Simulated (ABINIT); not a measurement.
**CaF2 (Fluorite): G0W0 in ABINIT against the bands in the screening**

How does the gap of CaF2 (Fluorite) converge in the bands in the screening?

Method: PBE and many-body steps on it, plane waves, in ABINIT 10.8.3.

## 1. Set-up

It takes space group Fm-3m (No. 225, cubic). Conventional cell: a = 5.462 Å, b = 5.462 Å, c = 5.462 Å, α = 90.00°, β = 90.00°, γ = 90.00°. Nearest to Ca lie 8 F at 2.37 Å. Nearest to F lie 4 Ca at 2.37 Å. Farther neighbours and most contacts between anions are not listed.

The cell and positions come from the Crystallography Open Database and are kept as given unless a step says otherwise.

## 2. Screening, 4×4×4 mesh, 20 bands, screening to 163.3 eV

This step: ABINIT 10.8.3; RPA screening on PBE, plane waves, norm-conserving pseudopotentials.

The RPA dielectric matrix is built and inverted for each q.

run.abi

```
acell 3*1.0 Angstrom
rprim 
  0.000000000000 2.731000000000 2.731000000000
  2.731000000000 0.000000000000 2.731000000000
  2.731000000000 2.731000000000 -0.000000000000
ntypat 2
znucl 20 9
natom 3
typat 1 2 2
xred 
  0.000000000000 0.000000000000 0.000000000000
  0.250000000000 0.250000000000 0.250000000000
  0.750000000000 0.750000000000 0.750000000000
pp_dirpath "pseudos"
pseudos "Ca.upf, F.upf"
ecut 36
ngkpt 4 4 4
nshiftk 1
shiftk 0 0 0
kptopt 1
chksymbreak 0
istwfk *1
occopt 1
irdwfk 1
optdriver 3
nband 20
ecuteps 6
inclvkb 2
awtr 1
symchi 1
indata_prefix "in"
outdata_prefix "out"
tmpdata_prefix "tmp"
```

Run with:

```
OMP_NUM_THREADS=1 mpirun -n 8 abinit run.abi > log
```

What it wrote:

```text
.Version 10.8.3 of ABINIT. v10.8.2 released Aug 2026.

 Symmetries : space group Fm -3 m (#225); Bravais cF (face-center cubic)
[... echo of the input left out ...]
== DATASET  1 ==================================================================
-   mpi_nproc: 8, omp_nthreads: 1 (-1 if OMP is not activated)

--- !DatasetInfo
iteration_state: {dtset: 1, }
dimensions: {natom: 3, nkpt: 8, mband: 20, nsppol: 1, nspinor: 1, nspden: 1, mpw: 2874, }
cutoff_energies: {ecut:  36.0, pawecutdg:  -1.0, }
electrons: {nelect:   2.40000000E+01, charge:   0.00000000E+00, occopt:   1.00000000E+00, tsmear:   1.00000000E-02, }

 SCREENING: Calculation of the susceptibility and dielectric matrices

 Based on a program developped by R.W. Godby, V. Olevano, G. Onida, and L. Reining.
 Incorporated in ABINIT by V. Olevano, G.-M. Rignanese, and M. Torrent.
.Using double precision arithmetic ; gwpc =  8

[... cell and pseudopotentials left out ...]
--------------------------------------------------------------------------------

 ==== K-mesh for the wavefunctions ====
 Number of points in the irreducible wedge :     8
[... list of points left out ...]
 Together with 48 symmetry operations and time-reversal symmetry
 yields    64 points in the full Brillouin Zone.

 ==== Q-mesh for the screening function ====
 Number of points in the irreducible wedge :     8
[... list of points left out ...]
 Together with 48 symmetry operations and time-reversal symmetry
 yields    64 points in the full Brillouin Zone.

 setmesh: FFT mesh size selected  =    27x   27x   27
          total number of points  =        19683

 vcoul_init : cutoff-mode = AUXILIARY_FUNCTION
 q-points for optical limit:   1
     1)      0.000010    0.000020    0.000030

- screening: taking advantage of time-reversal symmetry
- Maximum band index for partially occupied states nbvw = 12
- Remaining bands to be divided among processors   nbcw = 8
- Number of bands treated by each node ~1

 Number of electrons calculated from density =   24.0000; Expected =   24.0000
 average of density, n =  0.087301
 r_s =    1.3984
 omega_plasma =   28.5013 [eV]

 calculating chi0 at frequencies [eV] :
  1    0.000000E+00    0.000000E+00
  2    0.000000E+00    2.850135E+01

--------------------------------------------------------------------------------
  q-point number  1        q = ( 0.000000, 0.000000, 0.000000) [r.l.u.]
--------------------------------------------------------------------------------
[... chi0 elements left out ...]
 For q-point:  0.000010 0.000020 0.000030
  dielectric constant =   1.9332
  dielectric constant without local fields =   2.0531

  Average fulfillment of the sum rule on Im[epsilon] for q-point    1 :     12.39  [%]
[... wings left out ...]
  q-point number  2        q = ( 0.250000, 0.000000, 0.000000) [r.l.u.]
--------------------------------------------------------------------------------
[... chi0 elements left out ...]
  Average fulfillment of the sum rule on Im[epsilon] for q-point    2 :     26.83  [%]

 [... 6 further q-points ...]
```

Elapsed: 2.7 s, on 8 MPI ranks of Arm Neoverse V2, shared host; peak memory 0.13 GiB; 21 s of CPU time.

This step gave:

- ε∞ with local fields, on this mesh, along the program's q direction: 1.933
- the same without local fields: 2.053
- plasma frequency: 28.50 eV
- plane waves in the screening matrix: 181

Local fields lower ε∞ by 6 %. On a Γ-centred mesh this coarse the value itself is usually too large, while a short band sum pulls it down.

## 3. 20 bands

This step: G0W0 on PBE, plane waves, norm-conserving pseudopotentials.

Edit run.abi of step 2 so:

```diff
@@ -24,8 +24,17 @@
 irdwfk 1
-optdriver 3
-nband 20
+optdriver 4
+nband 78
+gwcalctyp 0
+ecutsigx 36
+symsigma 1
+nkptgw 2
+kptgw 
+  0.5000000000 0.5000000000 0.0000000000
+  0.0000000000 0.0000000000 0.0000000000
+bdgw 
+  10 14
+  10 15
 ecuteps 6
-inclvkb 2
-awtr 1
-symchi 1
+irdscr 1
+ppmodel 1
 indata_prefix "in"
```

What it wrote:

```text
.Version 10.8.3 of ABINIT. v10.8.2 released Aug 2026.

 Symmetries : space group Fm -3 m (#225); Bravais cF (face-center cubic)
[... echo of the input left out ...]
== DATASET  1 ==================================================================
-   mpi_nproc: 8, omp_nthreads: 1 (-1 if OMP is not activated)

--- !DatasetInfo
iteration_state: {dtset: 1, }
dimensions: {natom: 3, nkpt: 8, mband: 78, nsppol: 1, nspinor: 1, nspden: 1, mpw: 2874, }
cutoff_energies: {ecut:  36.0, pawecutdg:  -1.0, }
electrons: {nelect:   2.40000000E+01, charge:   0.00000000E+00, occopt:   1.00000000E+00, tsmear:   1.00000000E-02, }

 SIGMA: Calculation of the GW corrections

 Based on a program developped by R.W. Godby, V. Olevano, G. Onida, and L. Reining.
 Incorporated in ABINIT by V. Olevano, G.-M. Rignanese, and M. Torrent.
.Using double precision arithmetic ; gwpc =  8

[... cell and pseudopotentials left out ...]
--------------------------------------------------------------------------------

 ==== K-mesh for the wavefunctions ====
 Number of points in the irreducible wedge :     8
[... list of points left out ...]
 Together with 48 symmetry operations and time-reversal symmetry
 yields    64 points in the full Brillouin Zone.

 ==== Q-mesh for screening function ====
 Number of points in the irreducible wedge :     8
[... list of points left out ...]
 Together with 48 symmetry operations and time-reversal symmetry
 yields    64 points in the full Brillouin Zone.

 vcoul_init : cutoff-mode = AUXILIARY_FUNCTION
 q-points for optical limit:   1
     1)      0.000010    0.000020    0.000030
 setmesh: FFT mesh size selected  =    40x   40x   40
          total number of points  =        64000

 Number of electrons calculated from density =   24.0000; Expected =   24.0000
 average of density, n =  0.087301
 r_s =    1.3984
 omega_plasma =   28.5013 [eV]

 === KS Band Gaps ===
  >>>> For spin  1
   Minimum direct gap =   7.5850 [eV], located at k-point      :   0.0000  0.0000  0.0000
   Fundamental gap    =   7.3322 [eV], Top of valence bands at :   0.5000  0.5000  0.0000
                                       Bottom of conduction at :   0.0000  0.0000  0.0000
 SIGMA fundamental parameters:
 PLASMON POLE MODEL  1
 number of plane-waves for SigmaX                 2741
 number of plane-waves for SigmaC and W            181
 number of plane-waves for wavefunctions          2741
 number of bands                                    78
 number of independent spin polarizations            1
 number of spinorial components                      1
 number of k-points in IBZ                           8
 number of q-points in IBZ                           8
 number of symmetry operations                      48
 number of k-points in BZ                           64
 number of q-points in BZ                           64
 number of frequencies for dSigma/dE                 9
 frequency step for dSigma/dE [eV]                0.25
 number of omega for Sigma on real axis              0
 max omega for Sigma on real axis  [eV]           0.00
 zcut for avoiding poles [eV]                     0.10

 EPSILON^-1 parameters (SCR file):
 dimension of the eps^-1 matrix on file            181
 dimension of the eps^-1 matrix used               181
 number of plane-waves for wavefunctions          2741
 number of bands                                    20
 number of q-points in IBZ                           8
 number of frequencies                               2
 number of real frequencies                          1
 number of imag frequencies                          1

 matrix elements of self-energy operator (all in [eV])

 Perturbative Calculation

--- !SelfEnergy_ee
iteration_state: {dtset: 1, }
kpoint     : [   0.500,    0.500,    0.000, ]
spin       : 1
KS_gap     :    8.145
QP_gap     :   13.595
Delta_QP_KS:    5.450
data: !SigmaeeData |
     Band     E0 <VxcDFT>   SigX SigC(E0)      Z dSigC/dE  Sig(E)    E-E0       E
       10   0.851 -22.573 -30.056   4.620   0.800  -0.250 -24.863  -2.290  -1.439
       11   0.851 -22.573 -30.056   4.620   0.800  -0.250 -24.863  -2.290  -1.439
       12   1.210 -23.182 -30.691   4.664   0.800  -0.249 -25.459  -2.277  -1.067
       13   9.354 -13.312  -7.380  -2.306   0.875  -0.143 -10.138   3.173  12.527
       14  10.751 -15.901  -8.397  -2.657   0.871  -0.149 -11.681   4.221  14.971

--- !SelfEnergy_ee
iteration_state: {dtset: 1, }
kpoint     : [   0.000,    0.000,    0.000, ]
spin       : 1
KS_gap     :    7.585
QP_gap     :   11.697
Delta_QP_KS:    4.112
data: !SigmaeeData |
     Band     E0 <VxcDFT>   SigX SigC(E0)      Z dSigC/dE  Sig(E)    E-E0       E
       10   0.957 -22.744 -30.279   4.627   0.800  -0.249 -25.072  -2.328  -1.371
       11   0.957 -22.744 -30.279   4.627   0.800  -0.249 -25.072  -2.328  -1.371
       12   0.957 -22.744 -30.279   4.627   0.800  -0.249 -25.072  -2.328  -1.371
       13   8.542  -9.286  -5.096  -2.197   0.896  -0.117  -7.501   1.784  10.326
       14  10.399 -14.763  -7.258  -2.750   0.871  -0.148 -10.620   4.143  14.542
       15  10.399 -14.763  -7.258  -2.750   0.871  -0.148 -10.620   4.143  14.542

== END DATASET(S) ==============================================================
================================================================================

 -outvars: echo values of variables after computation  --------
           etotal      0.0000000000E+00
            nband          78
             nkpt           8
          spgroup         225
 [... the other variables as echoed above ...]

 Calculation completed.
```

It took 3.7 s on 8 MPI ranks; peak memory 1.1 GiB; 29 s of CPU time.

This step gave:

```yaml
g0w0_gap_on_the_points_computed: 11.39 eV
starting_gap_on_the_mesh: 7.332 eV
k_of_the_valence_top: 0.5, 0.5, 0
k_of_the_conduction_bottom: 0, 0, 0
z_at_the_valence_top: 0.8
z_at_the_conduction_bottom: 0.896
least_direct_g0w0_gap_on_the_computed_points: 11.70 eV
```

## 4. Screening, 4×4×4 mesh, 27 bands, screening to 163.3 eV

This step: RPA screening on PBE, plane waves, norm-conserving pseudopotentials.

Edit run.abi of step 3 so:

```diff
@@ -24,17 +24,8 @@
 irdwfk 1
-optdriver 4
-nband 78
-gwcalctyp 0
-ecutsigx 36
-symsigma 1
-nkptgw 2
-kptgw 
-  0.5000000000 0.5000000000 0.0000000000
-  0.0000000000 0.0000000000 0.0000000000
-bdgw 
-  10 14
-  10 15
+optdriver 3
+nband 27
 ecuteps 6
-irdscr 1
-ppmodel 1
+inclvkb 2
+awtr 1
+symchi 1
 indata_prefix "in"
```

What it wrote:

```text
.Version 10.8.3 of ABINIT. v10.8.2 released Aug 2026.

 Symmetries : space group Fm -3 m (#225); Bravais cF (face-center cubic)
[... echo of the input left out ...]
== DATASET  1 ==================================================================
-   mpi_nproc: 8, omp_nthreads: 1 (-1 if OMP is not activated)

--- !DatasetInfo
iteration_state: {dtset: 1, }
dimensions: {natom: 3, nkpt: 8, mband: 27, nsppol: 1, nspinor: 1, nspden: 1, mpw: 2874, }
cutoff_energies: {ecut:  36.0, pawecutdg:  -1.0, }
electrons: {nelect:   2.40000000E+01, charge:   0.00000000E+00, occopt:   1.00000000E+00, tsmear:   1.00000000E-02, }

 SCREENING: Calculation of the susceptibility and dielectric matrices

 Based on a program developped by R.W. Godby, V. Olevano, G. Onida, and L. Reining.
 Incorporated in ABINIT by V. Olevano, G.-M. Rignanese, and M. Torrent.
.Using double precision arithmetic ; gwpc =  8

[... cell and pseudopotentials left out ...]
--------------------------------------------------------------------------------

 ==== K-mesh for the wavefunctions ====
 Number of points in the irreducible wedge :     8
[... list of points left out ...]
 Together with 48 symmetry operations and time-reversal symmetry
 yields    64 points in the full Brillouin Zone.

 ==== Q-mesh for the screening function ====
 Number of points in the irreducible wedge :     8
[... list of points left out ...]
 Together with 48 symmetry operations and time-reversal symmetry
 yields    64 points in the full Brillouin Zone.

 setmesh: FFT mesh size selected  =    27x   27x   27
          total number of points  =        19683

 vcoul_init : cutoff-mode = AUXILIARY_FUNCTION
 q-points for optical limit:   1
     1)      0.000010    0.000020    0.000030

- screening: taking advantage of time-reversal symmetry
- Maximum band index for partially occupied states nbvw = 12
- Remaining bands to be divided among processors   nbcw = 15
- Number of bands treated by each node ~1

 Number of electrons calculated from density =   24.0000; Expected =   24.0000
 average of density, n =  0.087301
 r_s =    1.3984
 omega_plasma =   28.5013 [eV]

 calculating chi0 at frequencies [eV] :
  1    0.000000E+00    0.000000E+00
  2    0.000000E+00    2.850135E+01

--------------------------------------------------------------------------------
  q-point number  1        q = ( 0.000000, 0.000000, 0.000000) [r.l.u.]
--------------------------------------------------------------------------------
[... chi0 elements left out ...]
 For q-point:  0.000010 0.000020 0.000030
  dielectric constant =   2.1073
  dielectric constant without local fields =   2.2527

  Average fulfillment of the sum rule on Im[epsilon] for q-point    1 :     19.93  [%]
[... wings left out ...]
  q-point number  2        q = ( 0.250000, 0.000000, 0.000000) [r.l.u.]
--------------------------------------------------------------------------------
[... chi0 elements left out ...]
  Average fulfillment of the sum rule on Im[epsilon] for q-point    2 :     38.42  [%]

 [... 6 further q-points ...]
```

The job ended after 3.3 s (8 MPI ranks; peak memory 0.96 GiB; 26 s of CPU time).

Numbers from this step:

```
ε∞ with local fields, on this mesh, along the program's q direction : 2.107
the same without local fields                                       : 2.253
plasma frequency                                                    : 28.50 eV
plane waves in the screening matrix                                 : 181
```

## 5. 27 bands

The self-energy is evaluated for the states that the input lists, and the levels follow from it, in one-shot runs by the linearised quasiparticle equation.

This step: G0W0 on PBE, plane waves, norm-conserving pseudopotentials.

Edit run.abi of step 4 so:

```diff
@@ -24,8 +24,17 @@
 irdwfk 1
-optdriver 3
-nband 27
+optdriver 4
+nband 78
+gwcalctyp 0
+ecutsigx 36
+symsigma 1
+nkptgw 2
+kptgw 
+  0.5000000000 0.5000000000 0.0000000000
+  0.0000000000 0.0000000000 0.0000000000
+bdgw 
+  10 14
+  10 15
 ecuteps 6
-inclvkb 2
-awtr 1
-symchi 1
+irdscr 1
+ppmodel 1
 indata_prefix "in"
```

What it wrote:

```text
.Version 10.8.3 of ABINIT. v10.8.2 released Aug 2026.

 Symmetries : space group Fm -3 m (#225); Bravais cF (face-center cubic)
[... echo of the input left out ...]
== DATASET  1 ==================================================================
-   mpi_nproc: 8, omp_nthreads: 1 (-1 if OMP is not activated)

--- !DatasetInfo
iteration_state: {dtset: 1, }
dimensions: {natom: 3, nkpt: 8, mband: 78, nsppol: 1, nspinor: 1, nspden: 1, mpw: 2874, }
cutoff_energies: {ecut:  36.0, pawecutdg:  -1.0, }
electrons: {nelect:   2.40000000E+01, charge:   0.00000000E+00, occopt:   1.00000000E+00, tsmear:   1.00000000E-02, }

 SIGMA: Calculation of the GW corrections

 Based on a program developped by R.W. Godby, V. Olevano, G. Onida, and L. Reining.
 Incorporated in ABINIT by V. Olevano, G.-M. Rignanese, and M. Torrent.
.Using double precision arithmetic ; gwpc =  8

[... cell and pseudopotentials left out ...]
--------------------------------------------------------------------------------

 ==== K-mesh for the wavefunctions ====
 Number of points in the irreducible wedge :     8
[... list of points left out ...]
 Together with 48 symmetry operations and time-reversal symmetry
 yields    64 points in the full Brillouin Zone.

 ==== Q-mesh for screening function ====
 Number of points in the irreducible wedge :     8
[... list of points left out ...]
 Together with 48 symmetry operations and time-reversal symmetry
 yields    64 points in the full Brillouin Zone.

 vcoul_init : cutoff-mode = AUXILIARY_FUNCTION
 q-points for optical limit:   1
     1)      0.000010    0.000020    0.000030
 setmesh: FFT mesh size selected  =    40x   40x   40
          total number of points  =        64000

 Number of electrons calculated from density =   24.0000; Expected =   24.0000
[...]
number of omega for Sigma on real axis              0
 max omega for Sigma on real axis  [eV]           0.00
 zcut for avoiding poles [eV]                     0.10

 EPSILON^-1 parameters (SCR file):
 dimension of the eps^-1 matrix on file            181
 dimension of the eps^-1 matrix used               181
 number of plane-waves for wavefunctions          2741
 number of bands                                    27
 number of q-points in IBZ                           8
 number of frequencies                               2
 number of real frequencies                          1
 number of imag frequencies                          1

 matrix elements of self-energy operator (all in [eV])

 Perturbative Calculation

--- !SelfEnergy_ee
iteration_state: {dtset: 1, }
kpoint     : [   0.500,    0.500,    0.000, ]
spin       : 1
KS_gap     :    8.145
QP_gap     :   12.910
Delta_QP_KS:    4.765
data: !SigmaeeData |
     Band     E0 <VxcDFT>   SigX SigC(E0)      Z dSigC/dE  Sig(E)    E-E0       E
       10   0.851 -22.573 -30.056   5.002   0.803  -0.246 -24.564  -1.992  -1.140
       11   0.851 -22.573 -30.056   5.002   0.803  -0.246 -24.564  -1.992  -1.140
       12   1.210 -23.182 -30.691   5.066   0.803  -0.246 -25.143  -1.961  -0.751
[...]
--- !SelfEnergy_ee
iteration_state: {dtset: 1, }
kpoint     : [   0.000,    0.000,    0.000, ]
spin       : 1
KS_gap     :    7.585
QP_gap     :   11.001
Delta_QP_KS:    3.416
data: !SigmaeeData |
     Band     E0 <VxcDFT>   SigX SigC(E0)      Z dSigC/dE  Sig(E)    E-E0       E
[...]
14  10.399 -14.763  -7.258  -3.245   0.872  -0.147 -11.048   3.715  14.115
       15  10.399 -14.763  -7.258  -3.245   0.872  -0.147 -11.048   3.715  14.115

== END DATASET(S) ==============================================================
================================================================================

 -outvars: echo values of variables after computation  --------
           etotal      0.0000000000E+00
            nband          78
             nkpt           8
          spgroup         225
 [... the other variables as echoed above ...]

 Calculation completed.
```

The job ended after 3.7 s (8 MPI ranks; peak memory 1.1 GiB).

Numbers from this step:

| Quantity | Value |
| --- | --- |
| G0W0 gap on the points computed | 10.69 eV |
| starting gap on the mesh | 7.332 eV |
| k of the valence top | 0.5, 0.5, 0 |
| k of the conduction bottom | 0, 0, 0 |
| Z at the valence top | 0.803 |
| Z at the conduction bottom | 0.892 |
| least direct G0W0 gap on the computed points | 11.00 eV |

The gap on the mesh goes from 7.33 eV to 10.69 eV, a correction of +3.36 eV.

(Part 1 of 2 ends here.)

[Paths, hosts, dates, memory and timing lines, banners, echoed tables and standing remarks are left out of the program output.]

[Logs are printed without paths, hosts, clocks, repeated set-up lines and the standing remarks that a program may print on its own settings, such as how far it seeks lower states.]

[Runs of the session that timed out or met a known fault of the program may be left out.]

[Hosts, paths, dates, database ids (printed as entryN), source tags and the programs' standing remarks are cut or masked in the printed files.]

[G0W0 gaps are taken among the corrected bands and points alone; a level outside them can change the order at an edge.]

[Where the unnamed code stands beside ABINIT at settings called matched, ABINIT's density can come from a denser mesh and the files from another edition; pairs whose starting gaps differed by over 0.03 eV were left out, so agreement reads better than it is.]
